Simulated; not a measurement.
# K2MoO4 (C2/m): V_O (site 1), q = −1

Wanted: the geometry of V_O (site 1) at charge −1 in K2MoO4 (C2/m), and the states that it brings. We take a cell of 56 host atoms with 1 O taken out.

Method: plane-wave PAW DFT, PBEsol and r2SCAN; relaxation and single points of a defect supercell at fixed charge in a uniform background.

## 1. The structure

The cell holds 55 atoms: 16 K, 8 Mo and 31 O. Cell: a = 9.638 Å, b = 11.282 Å, c = 13.703 Å, α = 44.1°, β = 91.4°, γ = 81.4°. It derives from K2MoO4 (space group C2/m). Nearest the centre at fractional (0.347, 0.728, 0.414): Mo23 at 1.77 Å, K9 at 2.75 Å, K1 at 2.76 Å, O54 at 2.87 Å, K5 at 2.87 Å, O35 at 2.89 Å, O42 at 2.90 Å, K14 at 2.91 Å. The cell carries charge −1.

Screening for the image-charge correction: ε∞ = (2.71, 2.75, 2.72), ε0 = principal values (5.40, 6.49, 13.84), from a response run on this crystal (DFPT, PBEsol) at that run's own cell.

The cell's shortest repeat is 9.6 Å.

Spin is on, and the cell's moment is fixed at 1 μB.

## 2. Relaxing the atoms, PBEsol

Each atom starts 0.05 Å or so off its site in a random direction. Forces are taken at one point at (¼, ¼, ¼). The cell holds 1 electron more than the neutral one, with a uniform background that keeps it neutral on the whole. The electron count is odd, so at least one spin is unpaired; this run locks the moment at 1 μB.

qm1_M1.relax/input.yaml reads:

```yaml
crystal:
  lattice:
    - [-3.24276049, 6.0559037, 6.76040207]
    - [9.04886798, 0.0, 6.73828767]
    - [12.29162847, 6.0559037, -0.0221144]
  atoms:
    - { symbol: K, position: [0.13761593, 0.62723073, 0.36238407] }
    - { symbol: K, position: [0.13761593, 0.62723073, 0.86238407] }
    - { symbol: K, position: [0.63761593, 0.12723073, 0.36238407] }
    - { symbol: K, position: [0.63761593, 0.12723073, 0.86238407] }
    - { symbol: K, position: [0.36238407, 0.87276927, 0.13761593] }
    - { symbol: K, position: [0.36238407, 0.87276927, 0.63761593] }
    - { symbol: K, position: [0.86238407, 0.37276927, 0.13761593] }
    - { symbol: K, position: [0.86238407, 0.37276927, 0.63761593] }
    - { symbol: K, position: [0.20372179, 0.04731594, 0.29627821] }
    - { symbol: K, position: [0.20372179, 0.04731594, 0.79627821] }
    - { symbol: K, position: [0.70372179, 0.54731594, 0.29627821] }
    - { symbol: K, position: [0.70372179, 0.54731594, 0.79627821] }
    - { symbol: K, position: [0.29627821, 0.45268406, 0.20372179] }
    - { symbol: K, position: [0.29627821, 0.45268406, 0.70372179] }
    - { symbol: K, position: [0.79627821, 0.95268406, 0.20372179] }
    - { symbol: K, position: [0.79627821, 0.95268406, 0.70372179] }
    - { symbol: Mo, position: [0.47504714, 0.29941831, 0.02495286] }
    - { symbol: Mo, position: [0.47504714, 0.29941831, 0.52495286] }
    - { symbol: Mo, position: [0.97504714, 0.79941831, 0.02495286] }
    - { symbol: Mo, position: [0.97504714, 0.79941831, 0.52495286] }
    - { symbol: Mo, position: [0.02495286, 0.20058169, 0.47504714] }
    - { symbol: Mo, position: [0.02495286, 0.20058169, 0.97504714] }
    - { symbol: Mo, position: [0.52495286, 0.70058169, 0.47504714] }
    - { symbol: Mo, position: [0.52495286, 0.70058169, 0.97504714] }
    - { symbol: O, position: [0.41436176, 0.51096924, 0.34694589] }
    - { symbol: O, position: [0.41436176, 0.51096924, 0.84694589] }
    - { symbol: O, position: [0.91436176, 0.01096924, 0.34694589] }
    - { symbol: O, position: [0.91436176, 0.01096924, 0.84694589] }
    - { symbol: O, position: [0.34694589, 0.72772311, 0.91436176] }
    - { symbol: O, position: [0.84694589, 0.22772311, 0.41436176] }
    - { symbol: O, position: [0.84694589, 0.22772311, 0.91436176] }
    - { symbol: O, position: [0.08563824, 0.98903076, 0.15305411] }
    - { symbol: O, position: [0.08563824, 0.98903076, 0.65305411] }
    - { symbol: O, position: [0.58563824, 0.48903076, 0.15305411] }
    - { symbol: O, position: [0.58563824, 0.48903076, 0.65305411] }
    - { symbol: O, position: [0.15305411, 0.77227689, 0.08563824] }
    - { symbol: O, position: [0.15305411, 0.77227689, 0.58563824] }
    - { symbol: O, position: [0.65305411, 0.27227689, 0.08563824] }
    - { symbol: O, position: [0.65305411, 0.27227689, 0.58563824] }
    - { symbol: O, position: [0.13656592, 0.22467252, 0.36343408] }
    - { symbol: O, position: [0.13656592, 0.22467252, 0.86343408] }
    - { symbol: O, position: [0.63656592, 0.72467252, 0.36343408] }
    - { symbol: O, position: [0.63656592, 0.72467252, 0.86343408] }
    - { symbol: O, position: [0.36343408, 0.27532748, 0.13656592] }
    - { symbol: O, position: [0.36343408, 0.27532748, 0.63656592] }
    - { symbol: O, position: [0.86343408, 0.77532748, 0.13656592] }
    - { symbol: O, position: [0.86343408, 0.77532748, 0.63656592] }
    - { symbol: O, position: [0.47534799, 0.14239928, 0.02465201] }
    - { symbol: O, position: [0.47534799, 0.14239928, 0.52465201] }
    - { symbol: O, position: [0.97534799, 0.64239928, 0.02465201] }
    - { symbol: O, position: [0.97534799, 0.64239928, 0.52465201] }
    - { symbol: O, position: [0.02465201, 0.35760072, 0.47534799] }
    - { symbol: O, position: [0.02465201, 0.35760072, 0.97534799] }
    - { symbol: O, position: [0.52465201, 0.85760072, 0.47534799] }
    - { symbol: O, position: [0.52465201, 0.85760072, 0.97534799] }
  host:
    repeats: [1, 1, 1]
    atoms:
      - { symbol: K, position: [0.13761593, 0.62723073, 0.36238407] }
      - { symbol: K, position: [0.13761593, 0.62723073, 0.86238407] }
      # ... 54 more atoms of the perfect host
total_charge: -1
basis:
  ecutwfc: 420
  xc_grid: 2
hamiltonian:
  xc: pbesol
kpoints:
  mp_grid: { grid: [1, 1, 1], shift: [0.25, 0.25, 0.25] }
magnetization:
  spin_polarized: true
  initial_magnetization: 1
  spin_locking: { lock_magnetization: hard }
scf:
  occupations: { method: fixed }
  max_iter: 60
output:
  forces: true
  charged_corrections:
    epsilon: [2.71, 2.75, 2.72]
    static_epsilon: [[6.43, 0.0, -0.24], [0.0, 13.84, 0.0], [-0.24, 0.0, 5.46]]
    defect_position: [0.346946, 0.727723, 0.414362]
relax:
  f_tol: 0.02
  max_steps: 80
  random_displacement: { amplitude: 0.05, seed: 5924 }
checkpoint:
  write: "../qm1_M1.relax.run"
  compress: false
  write_wavefunctions: true
  write_every: 100000
```

Started as:

```bash
dft run input.yaml --threads 4 --pin off --max-ram 7536MiB --backend cpu --events-out ev --progress --plain --runs-dir out
```

Numbers of over 12 decimals in the logs are rounded to 6 here.

Output:

```text
[... repeated set-up lines and file paths are left out, and long positions are rounded to six places ...]
Engine: dft, aarch64-unknown-linux-gnu
Pseudopotentials: kind: paw
Pseudopotential: K, paw, valence charge 9, recommended cutoff 420 eV (normal), K.paw
Pseudopotential: Mo, paw, valence charge 14, recommended cutoff 420 eV (normal), Mo.paw
Pseudopotential: O, paw, valence charge 6, recommended cutoff 420 eV (normal), O.paw
Functional definition: PBEsol
  exchange = pbesol_x
  correlation = pbesol_c
Crystal: 55 atoms, lattice volume = 1005.578 Å³
Basis set: ecut = 420 eV, 19613 PW (Γ), exchange–correlation on 144×160×192 points (8 copies of the dense FFT grid, shifted against one another)
Bands: 277, of which v1, the nominal top of the filled ones, is band 222 counted from 1 (221 counted from 0)
Symmetry: 1 space group operations
k-points: 1
Non-local potential: K, projectors of the file, l = 0: 3, l = 1: 2, l = 2: 2
Non-local potential: Mo, projectors of the file, l = 0: 3, l = 1: 2, l = 2: 2, l = 3: 1
Non-local potential: O, projectors of the file, l = 0: 2, l = 1: 2, l = 2: 1
PAW form: soft (Blöchl's): semilocal exchange-correlation on the pseudo side does not see the compensation charge
PAW frozen core: K, regenerated for the run's functional, and the local potential with it (the file was generated under x = pbe(κ = 0.804, μ = 0.219515), c = pbe(β = 0.066725))
PAW frozen core: Mo, regenerated for the run's functional, and the local potential with it (the file was generated under x = pbe(κ = 0.804, μ = 0.219515), c = pbe(β = 0.066725))
PAW frozen core: O, regenerated for the run's functional, and the local potential with it (the file was generated under x = pbe(κ = 0.804, μ = 0.219515), c = pbe(β = 0.066725))
PAW one-centre angular grid: K, 110 points (default); XC on 64 Gauss nodes
PAW one-centre angular grid: Mo, 590 points (default); XC on 64 Gauss nodes
PAW one-centre angular grid: O, 110 points (default); XC on 64 Gauss nodes
Initial density: superposition of atomic densities (chi_scale 0.1, normalization cell, long waves kept (reshape's long-wave potential 0.25 eV rms))
Starting moments: Σ|m| = 1 μB on 55 of 55 sites
Initial wavefunctions: pseudopotential atomic-orbital guess
Functional: x = pbesol(κ = 0.804, μ = 0.123457), c = pbesol(β = 0.046)
SCF iter   1: F=—  HF=-80909.083316 eV  |F-HF|=—  |Δ(HF+E_count)|=         —  Δρ=4.90e-2 (↑4.88e-2 ↓4.90e-2)  dr2=2.24e2  dr2_m=8.70e-3  M=1.000 μB ∫|m|=1.006 μB  β_m=0.30  ethr=3.10e-3  ⟨swp⟩=5.0  Hψ=1628  notcnv=0  defer=106
preconditioner: auto → Resta (q_TF=auto, 2.380 Å⁻¹)  ε∞=3.4  [insulator: Δε(μ)=0.067 eV  Ē_g=14.195 eV  n_scr=232 (ndim 8)  ℏωp=21.8 eV  f_vac=0.001  ε∞_Penn≈3.4]
spin=Collinear: Resta preconditioning applied to the charge; magnetization (m = ρ↑ − ρ↓) channel mixes plain (no charge-response kernel on spin).
SCF iter   2: F=—  HF=-80863.636178 eV  |F-HF|=—  |Δ(HF+E_count)|=    4.54e1  Δρ=2.57e-2 (↑2.57e-2 ↓2.50e-2)  dr2=5.13e1  dr2_m=2.00e-1  M=1.000 μB ∫|m|=1.054 μB  β_m=0.40  ethr=3.10e-3  ⟨swp⟩=4.0  Hψ=1055  notcnv=0  defer=106
SCF iter   3: F=—  HF=-80850.836299 eV  |F-HF|=—  |Δ(HF+E_count)|=    1.28e1  Δρ=1.45e-2 (↑1.45e-2 ↓1.13e-2)  dr2=1.01e1  dr2_m=1.42e-1  M=1.000 μB ∫|m|=1.075 μB  β_m=0.42  ethr=3.10e-3  ⟨swp⟩=5.0  Hψ=1489  notcnv=0  defer=100
SCF iter   4: F=—  HF=-80849.546822 eV  |F-HF|=—  |Δ(HF+E_count)|=    1.29e0  Δρ=1.05e-2 (↑1.05e-2 ↓6.99e-3)  dr2=5.68e0  dr2_m=1.23e-1  M=1.000 μB ∫|m|=1.066 μB  β_m=0.42  ethr=2.28e-3  ⟨swp⟩=4.0  Hψ=997  notcnv=0  defer=99
SCF iter   5: F=—  HF=-80848.772127 eV  |F-HF|=—  |Δ(HF+E_count)|=   7.75e-1  Δρ=7.47e-3 (↑7.47e-3 ↓3.50e-3)  dr2=1.68e0  dr2_m=9.38e-2  M=1.000 μB ∫|m|=1.082 μB  β_m=0.52  ethr=1.28e-3  ⟨swp⟩=2.5  Hψ=669  notcnv=0  defer=105
SCF iter   6: F=—  HF=-80848.880725 eV  |F-HF|=—  |Δ(HF+E_count)|=   1.09e-1  Δρ=1.04e-2 (↑1.04e-2 ↓3.10e-3)  dr2=3.32e0  dr2_m=2.02e-1  M=1.000 μB ∫|m|=1.114 μB  β_m=0.41  ethr=3.80e-4  ⟨swp⟩=3.0  Hψ=1007  notcnv=0  defer=109
SCF iter   7: F=—  HF=-80848.848750 eV  |F-HF|=—  |Δ(HF+E_count)|=   3.20e-2  Δρ=8.67e-3 (↑8.67e-3 ↓1.73e-3)  dr2=2.21e0  dr2_m=1.52e-1  M=1.000 μB ∫|m|=1.134 μB  β_m=0.34  ethr=3.80e-4  ⟨swp⟩=2.5  Hψ=816  notcnv=0  defer=105
SCF iter   8: F=—  HF=-80848.732490 eV  |F-HF|=—  |Δ(HF+E_count)|=   1.16e-1  Δρ=6.91e-3 (↑6.91e-3 ↓9.60e-4)  dr2=1.44e0  dr2_m=1.01e-1  M=1.000 μB ∫|m|=1.114 μB  β_m=0.67  ethr=3.80e-4  ⟨swp⟩=2.5  Hψ=542  notcnv=0  defer=105
SCF iter   9: F=—  HF=-80848.741321 eV  |F-HF|=—  |Δ(HF+E_count)|=   8.83e-3  Δρ=6.51e-3 (↑6.51e-3 ↓9.43e-4)  dr2=1.10e0  dr2_m=9.65e-2  M=1.000 μB ∫|m|=1.128 μB  β_m=0.58  ethr=3.25e-4  ⟨swp⟩=3.5  Hψ=635  notcnv=0  defer=101
SCF iter  10: F=—  HF=-80848.719660 eV  |F-HF|=—  |Δ(HF+E_count)|=   2.17e-2  Δρ=5.87e-3 (↑5.87e-3 ↓7.16e-4)  dr2=9.22e-1  dr2_m=7.89e-2  M=1.000 μB ∫|m|=1.115 μB  β_m=0.51  ethr=2.48e-4  ⟨swp⟩=2.0  Hψ=554  notcnv=0  defer=105
SCF iter  11: F=—  HF=-80848.707755 eV  |F-HF|=—  |Δ(HF+E_count)|=   1.19e-2  Δρ=4.94e-3 (↑4.94e-3 ↓3.88e-4)  dr2=6.70e-1  dr2_m=5.60e-2  M=1.000 μB ∫|m|=1.106 μB  β_m=0.48  ethr=2.08e-4  ⟨swp⟩=2.5  Hψ=546  notcnv=0  defer=98
SCF iter  12: F=—  HF=-80848.680660 eV  |F-HF|=—  |Δ(HF+E_count)|=   2.71e-2  Δρ=1.03e-3 (↑1.03e-3 ↓2.49e-4)  dr2=2.72e-2  dr2_m=2.54e-3  M=1.000 μB ∫|m|=1.072 μB  β_m=0.66  ethr=1.51e-4  ⟨swp⟩=3.0  Hψ=477  notcnv=0  defer=94
SCF iter  13: F=—  HF=-80848.690835 eV  |F-HF|=—  |Δ(HF+E_count)|=   1.02e-2  Δρ=3.94e-3 (↑3.94e-3 ↓6.00e-4)  dr2=4.76e-1  dr2_m=3.35e-2  M=1.000 μB ∫|m|=1.082 μB  β_m=0.66  ethr=6.14e-6  ⟨swp⟩=6.0  Hψ=903  notcnv=0  defer=107
SCF iter  14: F=—  HF=-80848.680882 eV  |F-HF|=—  |Δ(HF+E_count)|=   9.95e-3  Δρ=1.47e-3 (↑1.47e-3 ↓1.14e-4)  dr2=5.89e-2  dr2_m=5.02e-3  M=1.000 μB ∫|m|=1.073 μB  β_m=0.59  ethr=6.14e-6  ⟨swp⟩=5.0  Hψ=734  notcnv=0  defer=107
SCF iter  15: F=—  HF=-80848.680648 eV  |F-HF|=—  |Δ(HF+E_count)|=   2.34e-4  Δρ=1.06e-3 (↑1.06e-3 ↓9.48e-5)  dr2=3.19e-2  dr2_m=2.55e-3  M=1.000 μB ∫|m|=1.071 μB  β_m=0.43  ethr=6.14e-6  ⟨swp⟩=4.5  Hψ=481  notcnv=0  defer=103
SCF iter  16: F=—  HF=-80848.680329 eV  |F-HF|=—  |Δ(HF+E_count)|=   3.19e-4  Δρ=8.47e-4 (↑8.47e-4 ↓6.05e-5)  dr2=2.01e-2  dr2_m=1.63e-3  M=1.000 μB ∫|m|=1.071 μB  β_m=0.63  ethr=6.14e-6  ⟨swp⟩=1.0  Hψ=467  notcnv=0  defer=95
SCF iter  17: F=—  HF=-80848.680083 eV  |F-HF|=—  |Δ(HF+E_count)|=   2.45e-4  Δρ=3.16e-4 (↑3.16e-4 ↓3.40e-5)  dr2=2.86e-3  dr2_m=2.21e-4  M=1.000 μB ∫|m|=1.071 μB  β_m=0.45  ethr=4.55e-6  ⟨swp⟩=2.5  Hψ=470  notcnv=0  defer=95
[...]
relax step   3: F+E_penalty+E_count = -80850.22630068 eV  Δ(F+E_penalty+E_count) = -1.718e-1 eV  max|allowed force component| = 6.246e-1 eV/Å  Δτ_max = 0.2000 Å  (15 SCF iters, dr2 threshold 6.58e-5 eV, accepted)
relax step   4: F+E_penalty+E_count = -80850.28888528 eV  Δ(F+E_penalty+E_count) = -6.258e-2 eV  max|allowed force component| = 6.179e-1 eV/Å  Δτ_max = 0.1493 Å  (15 SCF iters, dr2 threshold 3.12e-5 eV, accepted)
relax step   5: F+E_penalty+E_count = -80850.00065887 eV  Δ(F+E_penalty+E_count) = +2.882e-1 eV  max|allowed force component| = 1.505e0 eV/Å  Δτ_max = 0.2000 Å  (18 SCF iters, dr2 threshold 1.00e-4 eV, rejected (line search))
relax step   6: F+E_penalty+E_count = -80850.31363370 eV  Δ(F+E_penalty+E_count) = -2.475e-2 eV  max|allowed force component| = 1.498e-1 eV/Å  Δτ_max = 0.0642 Å  (22 SCF iters, accepted)
relax step   7: F+E_penalty+E_count = -80850.31744060 eV  Δ(F+E_penalty+E_count) = -3.807e-3 eV  max|allowed force component| = 7.816e-2 eV/Å  Δτ_max = 0.0481 Å  (18 SCF iters, dr2 threshold 1.40e-6 eV, accepted)
relax step   8: F+E_penalty+E_count = -80850.31905947 eV  Δ(F+E_penalty+E_count) = -1.619e-3 eV  max|allowed force component| = 1.007e-1 eV/Å  Δτ_max = 0.0593 Å  (19 SCF iters, accepted)
relax step   9: F+E_penalty+E_count = -80850.32115604 eV  Δ(F+E_penalty+E_count) = -2.097e-3 eV  max|allowed force component| = 5.253e-2 eV/Å  Δτ_max = 0.0506 Å  (15 SCF iters, dr2 threshold 2.76e-6 eV, accepted)
relax step  10: F+E_penalty+E_count = -80850.32154543 eV  Δ(F+E_penalty+E_count) = -3.894e-4 eV  max|allowed force component| = 1.012e-2 eV/Å  Δτ_max = 0.0144 Å  (12 SCF iters, dr2 threshold 7.50e-7 eV, accepted)
iter 1 solved again at ethr=2.94e-12 eV; its pass at ethr=3.10e-3 eV (dr2=1.30e-8 eV) is discarded
SCF iter   1: F=—  HF=-80850.321545 eV  |F-HF|=—  |Δ(HF+E_count)|=         —  Δρ=6.91e-7 (↑6.91e-7 ↓4.11e-7)  dr2=1.60e-8  dr2_m=7.17e-10  M=1.000 μB ∫|m|=1.084 μB  β_m=0.30  ethr=2.94e-12  ⟨swp⟩=3.0  Hψ=1793  notcnv=0  defer=78
SCF iter   2: F=—  HF=-80850.321545 eV  |F-HF|=—  |Δ(HF+E_count)|=   8.69e-9  Δρ=5.44e-6 (↑5.44e-6 ↓2.95e-7)  dr2=8.35e-7  dr2_m=6.69e-8  M=1.000 μB ∫|m|=1.084 μB  β_m=0.18  ethr=2.94e-12  ⟨swp⟩=2.0  Hψ=991  notcnv=0  recentre
iter 3 did not close the SCF: its close was put off for a magnetic moment that had not settled (scf_convergence_deferred on its scf_iter line)
SCF iter   3: F=-80850.321545 eV  HF=-80850.321545 eV  |F-HF|=7.10e-8  |Δ(HF+E_count)|=   7.16e-9  Δρ=1.73e-6 (↑1.73e-6 ↓2.99e-7)  dr2=8.70e-8  dr2_m=6.59e-9  M=1.000 μB ∫|m|=1.084 μB  β_m=0.14  ethr=2.94e-12  ⟨swp⟩=1.0  Hψ=1288  notcnv=0
SCF iter   4: F=-80850.321545 eV  HF=-80850.321545 eV  |F-HF|=1.15e-9  |Δ(HF+E_count)|=   1.63e-9  Δρ=2.11e-7 (↑2.11e-7 ↓2.08e-7)  dr2=2.30e-9  dr2_m=4.81e-11  M=1.000 μB ∫|m|=1.084 μB  ethr=2.94e-12  ⟨swp⟩=1.0  Hψ=1157  notcnv=0
SCF 11 converged in 4 iterations: F = -80850.321545 eV  dr2 = 2.30e-9
relax step  11: F+E_penalty+E_count = -80850.32154544 eV  Δ(F+E_penalty+E_count) = -1.006e-8 eV  max|allowed force component| = 1.003e-2 eV/Å  Δτ_max = 0.0000 Å  (4 SCF iters, accepted)
NSCF: frozen V_eff on 1 k-points
the band table was solved once a step of the walk had ended and its energy, with any forces and stress, was formed, with the checks that follow a solve (2276 applications of the Hamiltonian). They found nothing against the state; [...]
SCF converged after 4 iterations
Magnetization: 1.0000 μB (222.0000 up, 221.0000 down)
Absolute magnetization: 1.0889 μB (∫|ρ↑−ρ↓|, with the PAW one-centre terms)
Spin contamination: 0.0024 ħ² per cell (⟨S²⟩ above its minimum at these occupations)
Per-site moments (μB) at R_I (Å): [(0.000150655, 1.094743), (0.000516062, 1.109155), (0.000363695, 1.095753), [... 52 left out ...]
Free energy (F): -80850.321545 eV
Harris-Foulkes:  -80850.321545 eV  (|F-HF|=1.15e-9)
Internal energy: -80850.321545 eV  (E = F + TS)
E sigma→0 (E₀):  -80850.321545 eV
Fermi energy:    7.771560 (↑ 7.771560, ↓ 6.473182) eV
--- Per-component energies (eV) ---
  E_band       = -4227.046436
  E_kinetic    = 12979.875918
  E_local      = -36018.852076  (includes V_loc(G=0)·N_el)
  E_nonlocal   = 2860.862156
  E_hartree    = 13003.085020
  E_xc         = -5845.659383
  E_vxc        = -7332.047450  (∫ρ·V_xc dr)
  E_paw        = -42049.320202  (= ΣΔE_a)
  E_vpaw       = -2723.130956  (= ΣTr[D̂ρ^β])
  E_aug_tail   = 0.076106  (compensation charges beyond the density's cutoff)
  E_ewald      = -25784.883566
  E_core_change = 4.494482  (= ΣΔE_core)
  E_smearing   = -0.000000  (= −TS)
  E_closure    = -0.000000  (closes the sum)
  E_deformation_potential = -12.972545  (in the stress; not in F)
  Σ components = -80850.321545   (vs F -80850.321545, Δ=0.00e0)
--- Forces (eV/Å), atoms counted from 1 ---
  atom   1  K     -0.00114523    -0.00086684    -0.00057766
  atom   2  K      0.00138664    -0.00006017    -0.00000076
  [... 2 atoms left out ...]
  atom   5  K      0.00024335    -0.00062804     0.00089884
  [... 3 atoms left out ...]
  atom   9  K     -0.00088997     0.00048447    -0.00103034
  [... 4 atoms left out ...]
  atom  14  K     -0.00102304    -0.00010488    -0.00065993
  [... 8 atoms left out ...]
  atom  23  Mo    -0.00014541     0.00650533    -0.01003120
  [... 1 atom left out ...]
  atom  25  O      0.00029622    -0.00075884    -0.00115939
  [... 6 atoms left out ...]
  atom  32  O     -0.00106776    -0.00280730     0.00133483
  [... 2 atoms left out ...]
  atom  35  O      0.00170961    -0.00687077     0.00592975
  [... 6 atoms left out ...]
  atom  42  O     -0.00071742    -0.00124331     0.00137579
  [... 11 atoms left out ...]
  atom  54  O      0.00257784    -0.00085099     0.00263049
  [... 1 atom left out ...]
  max |Σ_I F_I| component: 5.91e-6 eV/Å
--- Charged-cell corrections in eV (Makov–Payne, q = -1.000 e, ε = [[6.430, 0.000, -0.240], [0.000, 13.840, 0.000], [-0.240, 0.000, 5.460]]) ---
  F (periodic)     = -80850.321545  (uncorrected; the corrections below are reported, never added to it)
  E_corr1          = +0.250368  (monopole, q²α_M/2ε̄L, of the cell on which ε is isotropic)
  F Makov-Payne    = -80850.071178  (F + E_corr1; no measured alignment; for a localised charge, not one spread in a band: unchecked)
  no potential alignment in this run, which stands beside a crystal: run the host's input off dft write-host-input, and read the two finished runs by dft place-levels (neither reads a slab, a wire or a sheet, whose cell leaves a vacuum)
--- Band table (eV) ---
  k-point 0 ↑: bands = ["-56.7444", "-56.7336", "-56.7060", "-56.7012", [... 269 left out ...] "11.7992", "11.8541", "11.9060", "11.9412"]
  k-point 0 ↓: bands = ["-56.7133", "-56.7019", "-56.6804", "-56.6754", [... 269 left out ...] "11.8141", "11.8634", "11.9174", "11.9510"]
--- Relaxed structure (11 steps of the walk, 10 accepted, 0 SCFs on fresh bases) ---
  F+E_penalty+E_count = -80850.32154544 eV   max|allowed force component| = 1.003e-2 eV/Å
  atoms:
    - { symbol: K, position: [0.130190, 0.626580, 0.357135] }
    - { symbol: K, position: [0.136044, 0.625784, 0.862127] }
    [... 2 atoms left out ...]
    - { symbol: K, position: [0.373857, 0.872716, 0.138764] }
    [... 3 atoms left out ...]
    - { symbol: K, position: [0.211416, 0.046592, 0.301777] }
    [... 4 atoms left out ...]
    - { symbol: K, position: [0.310602, 0.456293, 0.703393] }
    [... 8 atoms left out ...]
    - { symbol: Mo, position: [0.547988, 0.716859, 0.470378] }
    [... 1 atom left out ...]
    - { symbol: O, position: [0.403492, 0.509263, 0.349794] }
    [... 6 atoms left out ...]
    - { symbol: O, position: [0.104746, 0.981277, 0.161227] }
    [... 2 atoms left out ...]
    - { symbol: O, position: [0.590067, 0.493920, 0.650254] }
    [... 6 atoms left out ...]
    - { symbol: O, position: [0.608001, 0.745136, 0.333308] }
    [... 11 atoms left out ...]
    - { symbol: O, position: [0.483846, 0.884220, 0.459493] }
    [... 1 atom left out ...]
```

Run time: 6.2 min. Hardware: 4 threads of Arm Neoverse V2, shared host; peak memory 3.2 GiB; 24 min of CPU time.

Step by step:

| step | energy less that of the first step (eV) | largest force component (eV/Å) |
| --- | --- | --- |
| 1 | 0.0000 | 3.6296 |
| 2 | -1.3743 | 1.0262 |
| 3 | -1.5461 | 0.6247 |
| 4 | -1.6086 | 0.6179 |
| 5 | -1.3204 | 1.5054 |
| 6 | -1.6334 | 0.1498 |
| 7 | -1.6372 | 0.0782 |
| 8 | -1.6388 | 0.1007 |
| 9 | -1.6409 | 0.0525 |
| 10 | -1.6413 | 0.0101 |
| 11 | -1.6413 | 0.0100 |

Relaxation step 5 was tried and not accepted.

The atoms that moved most (Å, from the sites as typed, ahead of the random displacement, the mean shift of all atoms taken out):

| atom | dx | dy | dz | length |
| --- | --- | --- | --- | --- |
| O54 | 0.174 | -0.345 | -0.093 | 0.397 |
| O42 | -0.097 | -0.357 | -0.052 | 0.373 |
| Mo23 | 0.010 | 0.110 | 0.268 | 0.290 |
| O32 | -0.036 | 0.164 | 0.080 | 0.186 |
| O48 | -0.005 | -0.169 | 0.060 | 0.179 |
| O31 | -0.003 | 0.137 | -0.085 | 0.161 |
| K14 | -0.023 | 0.083 | 0.124 | 0.151 |
| O46 | -0.020 | 0.133 | -0.017 | 0.136 |

The largest force component ends at 0.0100 eV/Å, within the tolerance of 0.02 eV/Å. The energy fell by 1.64 eV, counted from the randomly displaced start.

Neighbours of the ideal centre at the end:

| atom | distance (Å) |
| --- | --- |
| Mo23 | 2.019 |
| O54 | 2.732 |
| K9 | 2.748 |
| O42 | 2.753 |
| K14 | 2.854 |
| K1 | 2.863 |
| K5 | 2.882 |
| O35 | 2.902 |

[end of part 1 of 2]

[Logs are printed without paths, hosts, clocks, repeated set-up lines and the standing remarks that a program may print on its own settings, such as how far it seeks lower states.]

[Hosts, paths, dates, database ids (printed as entryN), source tags and the programs' standing remarks are cut or masked in the printed files.]

[A defect's name tells the site on which it was built; relaxed atoms can leave that site.]

[For some hosts the program warned that the k-mesh of the response run may be too coarse for force constants and the static dielectric constant; such warnings are not shown here.]
